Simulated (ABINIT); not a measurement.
**PbS (Galena): G0W0 with ABINIT, start to end**

Aim: the G0W0 gap of PbS (Galena) on PBE, step by step.

Method: PBE and many-body steps on it, plane waves, in ABINIT 10.8.3.

The database entry behind the starting cell differs from later determinations by our own check (about 0.1 % short), so it need not match the best structure at ambient conditions.

## (1) The starting structure

Symmetry: Fm-3m, No. 225, cubic system. Conventional cell: a = 5.931 Å, b = 5.931 Å, c = 5.931 Å, α = 90.00°, β = 90.00°, γ = 90.00°. Pb has 6 S at 2.97 Å nearest. Nearest to S lie 6 Pb at 2.97 Å. Farther neighbours and most contacts between anions are not listed.

Structure file:

```cif
data_structure
_symmetry_space_group_name_H-M 'P 1'
_symmetry_Int_Tables_number 1
_cell_length_a 4.1942
_cell_length_b 4.1942
_cell_length_c 4.1942
_cell_angle_alpha 60.000
_cell_angle_beta 60.000
_cell_angle_gamma 60.000
_cell_volume 52.17
loop_
_atom_site_label
_atom_site_type_symbol
_atom_site_fract_x
_atom_site_fract_y
_atom_site_fract_z
_atom_site_occupancy
Pb1 Pb 0.00000 0.00000 0.00000 1
S2 S 0.50000 0.50000 0.50000 1
```

The cell and positions come from the Crystallography Open Database and are kept as given unless a step says otherwise. Spin-orbit coupling is left out unless a step names it.

## (2) Ground state

This step: ABINIT 10.8.3; DFT, PBE, plane waves, norm-conserving pseudopotentials.

The ground-state density comes first.

Input file run.abi:

```
acell 3*1.0 Angstrom
rprim 
  0.000000000000 2.965750000000 2.965750000000
  2.965750000000 -0.000000000000 2.965750000000
  2.965750000000 2.965750000000 0.000000000000
ntypat 2
znucl 82 16
natom 2
typat 1 2
xred 
  0.000000000000 0.000000000000 0.000000000000
  0.500000000000 0.500000000000 0.500000000000
pp_dirpath "pseudos"
pseudos "Pb.upf, S.upf"
ecut 32
ngkpt 6 6 6
nshiftk 1
shiftk 0 0 0
kptopt 1
chksymbreak 0
nband 19
occopt 1
tolvrs 1e-10
nstep 60
prtwf 0
optforces 0
optstress 0
indata_prefix "in"
outdata_prefix "out"
tmpdata_prefix "tmp"
```

The run is started by

```
OMP_NUM_THREADS=1 mpirun -n 4 abinit run.abi > log
```

Numbers of over 12 decimals in the logs are rounded to 6 here.

Output:

```text
.Version 10.8.3 of ABINIT. v10.8.2 released Aug 2026.

 Symmetries : space group Fm -3 m (#225); Bravais cF (face-center cubic)
================================================================================
 Values of the parameters that define the memory need of the present run
     intxc =       0    ionmov =       0      iscf =       7    lmnmax =       7
     lnmax =       7     mgfft =      45  mpssoang =       4    mqgrid =    3001
     natom =       2  nloc_mem =       1    nspden =       1   nspinor =       1
    nsppol =       1      nsym =      48    n1xccc =    2501    ntypat =       2
    occopt =       1   xclevel =       2
-    mband =          19        mffmem =           1         mkmem =           4
       mpw =        3060          nfft =       91125          nkpt =          16
================================================================================
  Rough estimation (10% accuracy) of disk space for files :
================================================================================

--------------------------------------------------------------------------------
------------- Echo of variables that govern the present computation ------------
--------------------------------------------------------------------------------
 -outvars: echo values of preprocessed input variables --------
            acell      1.8897261259E+00  1.8897261259E+00  1.8897261259E+00 Bohr

      chksymbreak           0
             ecut      3.20000000E+01 Hartree
-          fftalg         312

              ixc     -101130
              kpt      0.00000000E+00  0.00000000E+00  0.00000000E+00
                       1.66666667E-01  0.00000000E+00  0.00000000E+00
                       3.33333333E-01  0.00000000E+00  0.00000000E+00
                       5.00000000E-01  0.00000000E+00  0.00000000E+00
                       1.66666667E-01  1.66666667E-01  0.00000000E+00
                       3.33333333E-01  1.66666667E-01  0.00000000E+00
                       5.00000000E-01  1.66666667E-01  0.00000000E+00
                      -3.33333333E-01  1.66666667E-01  0.00000000E+00
                      -1.66666667E-01  1.66666667E-01  0.00000000E+00
   [... 5 further rows ...]
                      -3.33333333E-01  3.33333333E-01  1.66666667E-01
                      -3.33333333E-01  5.00000000E-01  1.66666667E-01
         kptrlatt        6    0    0      0    6    0      0    0    6
          kptrlen      4.75553798E+01
P           mkmem           4
            natom           2
            nband          19
            ngfft          45      45      45
             nkpt          16
            nstep          60
             nsym          48
           ntypat           2
              occ      2.000000  2.000000  2.000000  2.000000  2.000000  2.000000
                       2.000000  2.000000  2.000000  2.000000  2.000000  2.000000
                       2.000000  2.000000  0.000000  0.000000  0.000000  0.000000
                       0.000000
        optforces           0
        optstress           0
            prtwf           0
            rprim      0.0000000000E+00  2.9657500000E+00  2.9657500000E+00
[...]
spgroup         225

           tolvrs      1.00000000E-10

             xred      0.0000000000E+00  0.0000000000E+00  0.0000000000E+00
[...]
znucl       82.00000   16.00000

================================================================================

 chkinp: Checking input parameters for consistency.

================================================================================
== DATASET  1 ==================================================================
-   mpi_nproc: 4, omp_nthreads: 1 (-1 if OMP is not activated)

--- !DatasetInfo
iteration_state: {dtset: 1, }
dimensions: {natom: 2, nkpt: 16, mband: 19, nsppol: 1, nspinor: 1, nspden: 1, mpw: 3060, }
cutoff_energies: {ecut:  32.0, pawecutdg:  -1.0, }
electrons: {nelect:   2.80000000E+01, charge:   0.00000000E+00, occopt:   1.00000000E+00, tsmear:   1.00000000E-02, }

 Real(R)+Recip(G) space primitive vectors, cartesian coordinates (Bohr,Bohr^-1):
 R(1)=  0.0000000  5.6044553  5.6044553  G(1)= -0.0892147  0.0892147  0.0892147
 R(2)=  5.6044553  0.0000000  5.6044553  G(2)=  0.0892147 -0.0892147  0.0892147
 R(3)=  5.6044553  5.6044553  0.0000000  G(3)=  0.0892147  0.0892147 -0.0892147
 Unit cell volume ucvol=  3.5207097E+02 bohr^3
 Angles (23,13,12)=  6.00000000E+01  6.00000000E+01  6.00000000E+01 degrees

 getcut: wavevector=  0.0000  0.0000  0.0000  ngfft=  45  45  45
         ecut(hartree)=     32.000   => boxcut(ratio)=   2.18004

--- Pseudopotential description ------------------------------------------------
- Pb Generated using ONCVPSP code by D. R. Hamann
- 82.00000  22.00000  220131                  znucl, zion, pspdat
12 -101130 3 -1 1692                          pspcod,pspxc,lmax,lloc,mmax
     nproj     2     2     2     1
  pspatm : epsatm=   27.21822286
         --- l  ekb(1:nproj) -->
[...]
3    9.337611
 pspatm: atomic psp has been read  and splines computed

- S Generated using ONCVPSP code by D. R. Hamann
- 16.00000   6.00000  220131                  znucl, zion, pspdat
12 -101130 2 -1 1148                          pspcod,pspxc,lmax,lloc,mmax
     nproj     2     2     2     0
  pspatm : epsatm=    9.04179067
         --- l  ekb(1:nproj) -->
[...]
pspatm: atomic psp has been read  and splines computed

   1.01528038E+03                                ecore*ucvol(ha*bohr**3)
--------------------------------------------------------------------------------

_setup2: Arith. and geom. avg. npw (full set) are    3046.319    3046.299

================================================================================

--- !BeginCycle
iteration_state: {dtset: 1, }
solver: {iscf: 7, nstep: 60, nline: 4, wfoptalg: 0, }
tolerances: {tolvrs: 1.00E-10, }

     iter   Etot(hartree)      deltaE(h)  residm     vres2
 ETOT  1  -220.68025648267    -2.207E+02 2.025E-01 2.587E+02
 ETOT  2  -220.81960154056    -1.393E-01 2.991E-02 6.664E+01
 ETOT  3  -220.82861874230    -9.017E-03 1.168E-03 3.205E-01
 ETOT  4  -220.82863321299    -1.447E-05 1.522E-03 3.308E-02
 ETOT  5  -220.82863816220    -4.949E-06 5.231E-04 1.171E-02
 ETOT  6  -220.82863952394    -1.362E-06 2.774E-04 3.011E-04
 ETOT  7  -220.82863956775    -4.381E-08 4.469E-04 1.062E-06
 ETOT  8  -220.82863956787    -1.193E-10 1.710E-04 9.265E-10
 ETOT  9  -220.82863956789    -1.552E-11 3.188E-04 7.596E-11

 At SCF step    9       vres2   =  7.60E-11 < tolvrs=  1.00E-10 =>converged.

--- !ResultsGS
iteration_state: {dtset: 1, }
comment   : Summary of ground state results
lattice_vectors:
- [  0.0000000,   5.6044553,   5.6044553, ]
- [  5.6044553,  -0.0000000,   5.6044553, ]
- [  5.6044553,   5.6044553,   0.0000000, ]
lattice_lengths: [   7.92590,    7.92590,    7.92590, ]
lattice_angles: [ 60.000,  60.000,  60.000, ] # degrees, (23, 13, 12)
lattice_volume:   3.5207097E+02
convergence: {deltae: -1.552E-11, res2:  7.596E-11, residm:  3.188E-04, diffor:  0.000E+00, }
etotal    :  -2.20828640E+02
entropy   :   0.00000000E+00
fermie    :   2.61321931E-01
cartesian_stress_tensor: null
pressure_GPa: null
xred      :
- [  0.0000E+00,   0.0000E+00,   0.0000E+00, Pb]
- [  5.0000E-01,   5.0000E-01,   5.0000E-01,  S]
cartesian_forces: null
force_length_stats: {min: null, max: null, mean: null, }

 Integrated electronic density in atomic spheres:
 ------------------------------------------------
 Atom  Sphere_radius  Integrated_density
    1        2.00000         17.98879791
    2        2.00000          3.85850451
================================================================================

 ----iterations are completed or convergence reached----

 Mean square residual over all n,k,spin=   11.405E-07; max=  31.883E-05
 reduced coordinates (array xred) for    2 atoms
       0.000000000000      0.000000000000      0.000000000000
       0.500000000000      0.500000000000      0.500000000000
 rms dE/dt=  0.0000E+00; max dE/dt=  0.0000E+00; dE/dt below (all hartree)
    1       0.000000000000      0.000000000000      0.000000000000
    2       0.000000000000      0.000000000000      0.000000000000

 cartesian coordinates (angstrom) at end:
    1      0.000000     0.000000     0.000000
    2      2.965750     2.965750     2.965750
 length scales=  1.889726125908  1.889726125908  1.889726125908 bohr
              =  1.000000000000  1.000000000000  1.000000000000 angstroms
 prteigrs : about to open file out_EIG
 Fermi (or HOMO) energy (hartree) =   0.26132   Average Vxc (hartree)=  -0.36690
 Eigenvalues (hartree) for nkpt=  16  k points:
 kpt#   1, nband= 19, wtk=  0.00463, kpt=  0.0000  0.0000  0.0000 (reduced coord)
  -4.87332   -2.73092   -2.73092   -2.73092   -0.35750   -0.35750   -0.35750   -0.35691
  -0.35691   -0.23845    0.03951    0.18133    0.18133    0.18133    0.45279    0.45279
   0.45279    0.50769    0.50769
 prteigrs : prtvol=0 or 1, do not print more k-points.

--- !EnergyTerms
iteration_state     : {dtset: 1, }
comment             : Components of total free energy in Hartree
kinetic             :  6.27619306944235E+01
hartree             :  6.47170384811410E+01
xc                  : -3.71375939848818E+01
Ewald energy        : -1.19182758947334E+02
psp_core            :  2.88373785379895E+00
local_psp           : -2.10182062179208E+02
non_local_psp       :  1.53110685141707E+01
total_energy        : -2.20828639567890E+02
total_energy_eV     : -6.00905340545637E+03
band_energy         : -2.91494927102677E+01

== END DATASET(S) ==============================================================
================================================================================

 -outvars: echo values of variables after computation  --------
           etotal     -2.2082863957E+02
            nband          19
             nkpt          16
          spgroup         225
 [... the other variables as echoed above ...]

 Calculation completed.
```

Wall time 13 s (4 MPI ranks of Arm Neoverse V1, shared host); peak memory 0.32 GiB; 53 s of CPU time.

This step gave:

```
total energy               : -6009.0534 eV
gap                        : 0.3622 eV
k of the valence top       : 0.5, 0, 0
k of the conduction bottom : 0.5, 0, 0
least direct gap           : 0.3622 eV
```

The gap is direct, at (0.500, 0.000, 0.000).

[end of part 1 of 3]

[Paths, hosts, dates, memory and timing lines, banners, echoed tables and standing remarks are left out of the program output.]

[Logs are printed without paths, hosts, clocks, repeated set-up lines and the standing remarks that a program may print on its own settings, such as how far it seeks lower states.]

[Runs of the session that timed out or met a known fault of the program may be left out.]

[Hosts, paths, dates, database ids (printed as entryN), source tags and the programs' standing remarks are cut or masked in the printed files.]

[G0W0 gaps are taken among the corrected bands and points alone; a level outside them can change the order at an edge.]

[Where the unnamed code stands beside ABINIT at settings called matched, ABINIT's density can come from a denser mesh and the files from another edition; pairs whose starting gaps differed by over 0.03 eV were left out, so agreement reads better than it is.]
